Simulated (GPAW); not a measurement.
# Cost against accuracy in the optics of HgSe

Aim: to see which settings the spectrum of HgSe depends on, and what each costs.

Method: DFT, LDA, plane-wave PAW (GPAW data sets), scalar-relativistic, RPA, optical limit, in GPAW 26.7.0.

### 1. Set-up

The structure is cubic, space group F-43m (No. 216). Conventional cell: a = 6.078 Å, b = 6.078 Å, c = 6.078 Å, α = 90.00°, β = 90.00°, γ = 90.00°. Hg has 4 Se at 2.63 Å nearest. Nearest to Se lie 4 Hg at 2.63 Å. Farther neighbours and most contacts between anions are not listed.

### 2. Ground state

First the ground state: is it a metal or has it a gap?

This step: DFT, LDA, plane-wave PAW (GPAW data sets), scalar-relativistic, ground state (GPAW 26.7.0).

Input file gs.py:

```python
from ase import Atoms
from ase.dft.bandgap import bandgap
from gpaw import GPAW, PW, FermiDirac

atoms = Atoms(['Hg', 'Se'],
              cell=[[0.000000000000, 3.039000000000, 3.039000000000],
                    [3.039000000000, 0.000000000000, 3.039000000000],
                    [3.039000000000, 3.039000000000, 0.000000000000]],
              scaled_positions=[[0.000000000000, 0.000000000000, 0.000000000000],
                                [0.750000000000, 0.750000000000, 0.750000000000]],
              pbc=[True, True, True])
atoms.calc = GPAW(mode=PW(400), xc='LDA', kpts={'size': (6, 6, 6), 'gamma': True},
                  occupations=FermiDirac(0.05), maxiter=150, txt='gs.txt')
print('energy (eV)', atoms.get_potential_energy())
print('Fermi level (eV)', atoms.calc.get_fermi_level())
print('valence electrons', atoms.calc.get_number_of_electrons())
print('gap (eV)', bandgap(atoms.calc, output=None)[0])
print('direct gap (eV)', bandgap(atoms.calc, direct=True, output=None)[0])
atoms.calc.write('gs.gpw')
```

The run is started by

```
> OMP_NUM_THREADS=1 python gs.py
```

Numbers of over 12 decimals in the logs are rounded to 6 here.

Output:

```text
__  _  _
 | _ |_)|_||  |
 |__||  | ||/\| - 26.7.0

Versions:
  Python: 3.12.14
  ASE:    3.29.0
  Numpy:  2.5.5
  Scipy:  1.18.1
  Libxc:  7.0.0

Input parameters:
  mode=PW(ecut=400.0),
  kpts=MonkhorstPack(size=(6, 6, 6), gamma=True),
  maxiter=150,
  occupations=Occupations(name='fermi-dirac', width=0.05, fixmagmom=False),
  xc=XC(name='LDA')

Diagonalizing LCAO Hamiltonian
Converting LCAO to pw mode

[...]
| band index |      eig [eV] | occ [0-2] |
|          0 |       -58.947 |     2.000 |
|        ... |               |           |
|          5 |        -3.137 |     2.000 |
|          6 |        -3.137 |     2.000 |
[...]
|         14 |         9.551 |     0.000 |
|         15 |         9.551 |     0.000 |

No gap
No difference between direct/indirect transitions

--- standard output ---
energy (eV) -6.228152
Fermi level (eV) 4.185021
valence electrons 24.0
gap (eV) 0.0
direct gap (eV) 0.0
[key lines of the parts left out:]
Converged in 9 steps
Free energy:      -6.228645
dipole moment: (-17.592301, -17.592301, -17.592301)  # |e|*Ang
```

Wall time 5.6 s (1 thread of Arm Neoverse V1, shared host); peak memory 0.13 GiB.

Read-outs, printed or worked out from the files:

- energy: -6.228 eV
- Fermi energy: 4.185 eV
- electrons: 24

There are states at the Fermi level within the smearing, so the occupations stay smeared and the carriers get a Drude term.

### 3. Bands for the response

At the fixed density, many empty bands are solved on the mesh of the response, since the spectrum sums over them.

This step: DFT, LDA, plane-wave PAW (GPAW data sets), scalar-relativistic, bands at fixed density (GPAW 26.7.0).

Input file nscf.py:

```python
from ase.dft.bandgap import bandgap
from gpaw import GPAW, FermiDirac

calc = GPAW('gs.gpw').fixed_density(kpts={'size': (13, 13, 13), 'gamma': True}, nbands=47, convergence={'bands': 41},
                                    occupations=FermiDirac(0.05), txt='nscf.txt')
print('gap (eV)', bandgap(calc, output=None)[0])
print('direct gap (eV)', bandgap(calc, direct=True, output=None)[0])
print('top band over the Fermi level (eV)', min(calc.get_eigenvalues(kpt=k)[40] for k in range(len(calc.get_ibz_k_points()))) - calc.get_fermi_level())
calc.write('full.gpw', mode='all')
```

The run is started by

```
> OMP_NUM_THREADS=1 python nscf.py
```

Output:

```text
Diagonalizing LCAO Hamiltonian
Converting LCAO to pw mode
convergence criteria:
- Maximum integral of absolute [eigenst]ate change: 4e-08 eV^2 / valence electron
maximum number of iterations: 150

SCF iterations
|iter     |      energy | eigst |  dens |
|iter:   1||             | +3.42 |       |
|iter:   2||             | +2.06 |       |
|iter:   3||             | +1.05 |       |
[...]
|iter:  11||             | -6.17 |       |
|iter:  12||             | -6.86 |       |
|iter:  13||             | -7.53c|       |
SCF steps: 13
  __  _  _
 | _ |_)|_||  |
 |__||  | ||/\| - 26.7.0

Versions:
  Python: 3.12.14
  ASE:    3.29.0
  Numpy:  2.5.5
  Scipy:  1.18.1
  Libxc:  7.0.0

Input parameters:
  mode=PW(ecut=400.0),
  convergence={'bands': 41},
  gpts=array([20, 20, 20]),
  kpts=MonkhorstPack(size=(13, 13, 13), gamma=True),
  maxiter=150,
  nbands=47,
  occupations=Occupations(name='fermi-dirac', width=0.05, fixmagmom=False),
  parallel={},
  xc=XC(name='LDA')

--- standard output ---
gap (eV) 0.0
direct gap (eV) 0.0
top band over the Fermi level (eV) 31.751740
```

It took 76 s on 1 thread; peak memory 0.22 GiB.

### 4. Dielectric function, RPA

Transitions between filled and empty bands, summed over the zone, give the optical response, so mesh, band count and broadening shape it.

The induced potential is part of this response.

This step: DFT, LDA, plane-wave PAW (GPAW data sets), scalar-relativistic, RPA, optical limit (GPAW 26.7.0).

Input file df.py:

```python
from gpaw.response.df import DielectricFunction

df = DielectricFunction('full.gpw', frequencies={'type': 'nonlinear', 'domega0': 0.03, 'omega2': 8},
                        ecut=50,
                        eta=0.1,
                        nbands=41,
                        rate=0.05,
                        txt='df.txt')
for direction in ['x']:
    df.get_dielectric_function(xc='RPA', direction=direction, filename=f'df_{direction}.csv')
```

The run is started by

```
> OMP_NUM_THREADS=1 python df.py
```

Output:

```text
Using integrator: PointIntegrator
NonLinearFrequencyDescriptor(from 0.000 to 98.221 eV, 539 points)
Nonperiodic BCs:  [False False False]
Using integrator: PointIntegrator
NonLinearFrequencyDescriptor(from 0.000 to 98.221 eV, 539 points)
Nonperiodic BCs:  [False False False]
Using integrator: PointIntegrator

Calculating chi0 body with:
    Ground state adapter containing:
    Number of spins: 1
    Number of kpoints: 2197
    Number of irreducible kpoints: 84
    Number of completely occupied states: 10
    Number of partially occupied states: 13

[...]
Integral kind: spectral function wings

Calculating drude chi0 with:
    Number of frequency points:539
    Plasma frequency decay rate: 0.05 eV

    Ground state adapter containing:
    Number of spins: 1
    Number of kpoints: 2197
    Number of irreducible kpoints: 84
    Number of completely occupied states: 10
    Number of partially occupied states: 13

Symmetries of q_c:
    Direct symmetries (Uq -> q): 24
    Indirect symmetries (TUq -> q): 24
In total 48 allowed symmetries.

84 groups of equivalent kpoints. 96.176604% reduction.

Integral kind: intraband
Plasma frequency:
[[0.32+0.j 0.  +0.j 0.  -0.j]
 [0.  +0.j 0.32+0.j 0.  -0.j]
 [0.  -0.j 0.  -0.j 0.32+0.j]]
```

Elapsed: 13 s, on 1 thread; peak memory 0.31 GiB.

Numbers from this step:

* centre of weight of the strongest loss peak in the window: 16.13 eV

The Im ε, E ∥ x has structure finer than the step of the table below, so its rows give means over 1 eV, whole bins alone (the curve runs from 0.305 to 25.0 eV). Peaks (eV: height): 0.4: 11.5, 0.7: 6.83, 1.3: 8.56, 1.8: 10.8, 2.4: 10.1, 5.1: 8.80, 6.6: 6.02.

Sum at mesh points, not converged in k. Table of Im ε, E ∥ x by photon energy; means over each step:

| photon energy (eV) | Im ε, E ∥ x |
| --- | --- |
| 1 | 5.99 |
| 2 | 8.45 |
| 3 | 6.47 |
| 4 | 4.73 |
| 5 | 7.39 |
| 6 | 4.60 |
| 7 | 5.17 |
| 8 | 3.52 |
| 9 | 2.09 |
| 10 | 1.96 |
| 11 | 1.32 |
| 12 | 1.04 |
| 13 | 1.02 |
| 14 | 0.751 |
| 15 | 0.571 |
| 16 | 0.593 |
| 17 | 0.460 |
| 18 | 0.531 |
| 19 | 0.577 |
| 20 | 0.467 |
| 21 | 0.430 |
| 22 | 0.351 |
| 23 | 0.342 |
| 24 | 0.321 |

### 5. Carrier damping, 0.01 eV

The Drude term's damping is changed.

df.py, as its differences from that of step 4:

```diff
@@ -6,3 +6,3 @@
                         nbands=41,
-                        rate=0.05,
+                        rate=0.01,
                         txt='df.txt')
```

The run is started by

```
> OMP_NUM_THREADS=1 python df.py
```

Output:

```text
Using integrator: PointIntegrator
NonLinearFrequencyDescriptor(from 0.000 to 98.221 eV, 539 points)
Nonperiodic BCs:  [False False False]
Using integrator: PointIntegrator
NonLinearFrequencyDescriptor(from 0.000 to 98.221 eV, 539 points)
Nonperiodic BCs:  [False False False]
Using integrator: PointIntegrator

Calculating chi0 body with:
    Ground state adapter containing:
    Number of spins: 1
    Number of kpoints: 2197
    Number of irreducible kpoints: 84
    Number of completely occupied states: 10
    Number of partially occupied states: 13

[...]
Integral kind: spectral function wings

Calculating drude chi0 with:
    Number of frequency points:539
    Plasma frequency decay rate: 0.01 eV

    Ground state adapter containing:
    Number of spins: 1
    Number of kpoints: 2197
    Number of irreducible kpoints: 84
    Number of completely occupied states: 10
    Number of partially occupied states: 13

Symmetries of q_c:
    Direct symmetries (Uq -> q): 24
    Indirect symmetries (TUq -> q): 24
In total 48 allowed symmetries.

84 groups of equivalent kpoints. 96.176604% reduction.

Integral kind: intraband
Plasma frequency:
[[0.32+0.j 0.  +0.j 0.  -0.j]
 [0.  +0.j 0.32+0.j 0.  -0.j]
 [0.  -0.j 0.  -0.j 0.32+0.j]]
```

Elapsed: 13 s, on 1 thread; peak memory 0.31 GiB.

The Im ε has structure finer than the step of the table below, so its rows give means over 0.5 eV, whole bins alone (the curve runs from 0.305 to 25.0 eV). Peaks (eV: height): base run 0.37: 11.5, 0.75: 6.83, 1.28: 8.56, 1.77: 10.8, 2.43: 10.1, 5.12: 8.80, 6.60: 6.02; carrier damping, 0.01 eV 0.37: 11.3, 0.75: 6.81, 1.28: 8.55, 1.77: 10.8, 2.43: 10.1, 5.12: 8.80, 6.60: 6.02.

The runs together. Im ε against photon energy; means over each step:

```
photon energy (eV)  base run  carrier damping, 0.01 eV
               1.0      5.81                      5.80
               1.5      6.75                      6.75
               2.0      8.89                      8.89
               2.5      8.70                      8.69
               3.0      6.40                      6.40
               3.5      4.98                      4.98
               4.0      5.21                      5.21
               4.5      5.06                      5.06
               5.0      8.00                      8.00
               5.5      6.18                      6.18
               6.0      4.42                      4.42
               6.5      5.20                      5.20
               7.0      4.88                      4.88
               7.5      4.75                      4.75
               8.0      3.41                      3.41
               8.5      2.65                      2.65
               9.0      2.07                      2.07
               9.5      1.88                      1.88
              10.0      2.09                      2.09
              10.5      1.60                      1.60
              11.0      1.32                      1.32
              11.5      1.10                      1.10
              12.0      1.02                      1.02
              12.5      1.02                      1.02
              13.0      1.06                      1.06
              13.5     0.892                     0.892
              14.0     0.730                     0.730
              14.5     0.678                     0.678
              15.0     0.546                     0.546
              15.5     0.558                     0.558
              16.0     0.603                     0.603
              16.5     0.571                     0.571
              17.0     0.431                     0.431
              17.5     0.461                     0.461
              18.0     0.521                     0.521
              18.5     0.605                     0.605
              19.0     0.593                     0.593
              19.5     0.497                     0.497
              20.0     0.468                     0.468
              20.5     0.444                     0.444
              21.0     0.421                     0.421
              21.5     0.414                     0.414
              22.0     0.343                     0.343
              22.5     0.318                     0.318
              23.0     0.349                     0.349
              23.5     0.353                     0.353
              24.0     0.322                     0.322
              24.5     0.273                     0.273
```

The centre of weight of the strongest loss peak stays at 16.1 eV, at about the same cost with the bands' step included (this step alone took 13 s, against 13 s).

### 6. Fewer bands

Transitions reach only as high as the empty bands summed, and the bands left out also lower the static response.

df.py, as its differences from that of step 5:

```diff
@@ -5,4 +5,4 @@
                         eta=0.1,
-                        nbands=41,
-                        rate=0.01,
+                        nbands=21,
+                        rate=0.05,
                         txt='df.txt')
```

The run is started by

```
> OMP_NUM_THREADS=1 python df.py
```

Output:

```text
Using integrator: PointIntegrator
NonLinearFrequencyDescriptor(from 0.000 to 79.533 eV, 519 points)
Nonperiodic BCs:  [False False False]
Using integrator: PointIntegrator
NonLinearFrequencyDescriptor(from 0.000 to 79.533 eV, 519 points)
Nonperiodic BCs:  [False False False]
Using integrator: PointIntegrator

Calculating chi0 body with:
    Ground state adapter containing:
    Number of spins: 1
    Number of kpoints: 2197
    Number of irreducible kpoints: 84
    Number of completely occupied states: 10
    Number of partially occupied states: 13

[...]
Integral kind: spectral function wings

Calculating drude chi0 with:
    Number of frequency points:519
    Plasma frequency decay rate: 0.05 eV

    Ground state adapter containing:
    Number of spins: 1
    Number of kpoints: 2197
    Number of irreducible kpoints: 84
    Number of completely occupied states: 10
    Number of partially occupied states: 13

Symmetries of q_c:
    Direct symmetries (Uq -> q): 24
    Indirect symmetries (TUq -> q): 24
In total 48 allowed symmetries.

84 groups of equivalent kpoints. 96.176604% reduction.

Integral kind: intraband
Plasma frequency:
[[0.32+0.j 0.  +0.j 0.  -0.j]
 [0.  +0.j 0.32+0.j 0.  -0.j]
 [0.  -0.j 0.  -0.j 0.32+0.j]]
```

The job ended after 8.5 s (1 thread; peak memory 0.3 GiB).

The runs together. Im ε against photon energy; read off at these points:

```
photon energy (eV)  base run  fewer bands
              0.37      11.4         11.3
              0.50      5.07         5.06
              1.00      5.72         5.70
              1.28      8.56         8.52
              1.50      4.89         4.87
              1.77      10.8         10.7
              2.00      8.28         8.22
              2.43      10.1         10.0
              2.50      9.35         9.28
              3.00      6.73         6.67
              3.50      4.49         4.43
              4.00      5.79         5.70
              4.50      5.01         4.87
              5.00      8.28         8.07
              5.12      8.80         8.61
              5.50      6.26         6.20
              6.00      4.64         4.55
              6.50      5.55         5.34
              7.00      4.54         4.50
              7.50      4.88         4.90
              8.00      3.38         3.48
              8.50      2.63         2.73
              9.00      2.11         2.18
              9.50      1.77         1.79
             10.00      2.15         2.23
             10.50      1.50         1.62
             11.00      1.24         1.37
             11.50      1.04            -
             12.00     0.945            -
             12.50     0.973            -
             13.00      1.09            -
             13.50     0.886            -
             14.00     0.713            -
             14.50     0.705            -
             15.00     0.527            -
             15.50     0.550            -
             16.00     0.618            -
             16.50     0.591            -
             17.00     0.427            -
             17.50     0.468            -
             18.00     0.514            -
             18.50     0.629            -
             19.00     0.618            -
             19.50     0.488            -
             20.00     0.467            -
             20.50     0.445            -
             21.00     0.405            -
             21.50     0.411            -
             22.00     0.333            -
             22.50     0.311            -
             23.00     0.357            -
             23.50     0.355            -
             24.00     0.322            -
             24.50     0.266            -
```

### 7. Coarser mesh, 8×8×8

The spectrum is a sum over the zone, so the mesh is the first thing to converge.

This step: DFT, LDA, plane-wave PAW (GPAW data sets), scalar-relativistic, bands at fixed density (GPAW 26.7.0).

nscf.py, as its differences from that of step 3:

```diff
@@ -3,3 +3,3 @@
 
-calc = GPAW('gs.gpw').fixed_density(kpts={'size': (13, 13, 13), 'gamma': True}, nbands=47, convergence={'bands': 41},
+calc = GPAW('gs.gpw').fixed_density(kpts={'size': (8, 8, 8), 'gamma': True}, nbands=47, convergence={'bands': 41},
                                     occupations=FermiDirac(0.05), txt='nscf.txt')
```

The run is started by

```
> OMP_NUM_THREADS=1 python nscf.py
```

Output:

```text
Diagonalizing LCAO Hamiltonian
Converting LCAO to pw mode
convergence criteria:
- Maximum integral of absolute [eigenst]ate change: 4e-08 eV^2 / valence electron
maximum number of iterations: 150

SCF iterations
|iter     |      energy | eigst |  dens |
|iter:   1||             | +3.42 |       |
|iter:   2||             | +2.06 |       |
|iter:   3||             | +1.04 |       |
[...]
|iter:  11||             | -6.29 |       |
|iter:  12||             | -7.00 |       |
|iter:  13||             | -7.59c|       |
SCF steps: 13
  __  _  _
 | _ |_)|_||  |
 |__||  | ||/\| - 26.7.0

Versions:
  Python: 3.12.14
  ASE:    3.29.0
  Numpy:  2.5.5
  Scipy:  1.18.1
  Libxc:  7.0.0

Input parameters:
  mode=PW(ecut=400.0),
  convergence={'bands': 41},
  gpts=array([20, 20, 20]),
  kpts=MonkhorstPack(size=(8, 8, 8), gamma=True),
  maxiter=150,
  nbands=47,
  occupations=Occupations(name='fermi-dirac', width=0.05, fixmagmom=False),
  parallel={},
  xc=XC(name='LDA')

--- standard output ---
gap (eV) 0.0
direct gap (eV) 0.0
top band over the Fermi level (eV) 31.723667
```

Wall time 27 s (1 thread); peak memory 0.17 GiB.

(Part 1 of 2 ends here.)

[Machine, clock and banner lines and Python warnings are left out of the logs.]

[Logs are printed without paths, hosts, clocks, repeated set-up lines and the standing remarks that a program may print on its own settings, such as how far it seeks lower states.]

[Hosts, paths, dates, database ids (printed as entryN), source tags and the programs' standing remarks are cut or masked in the printed files.]
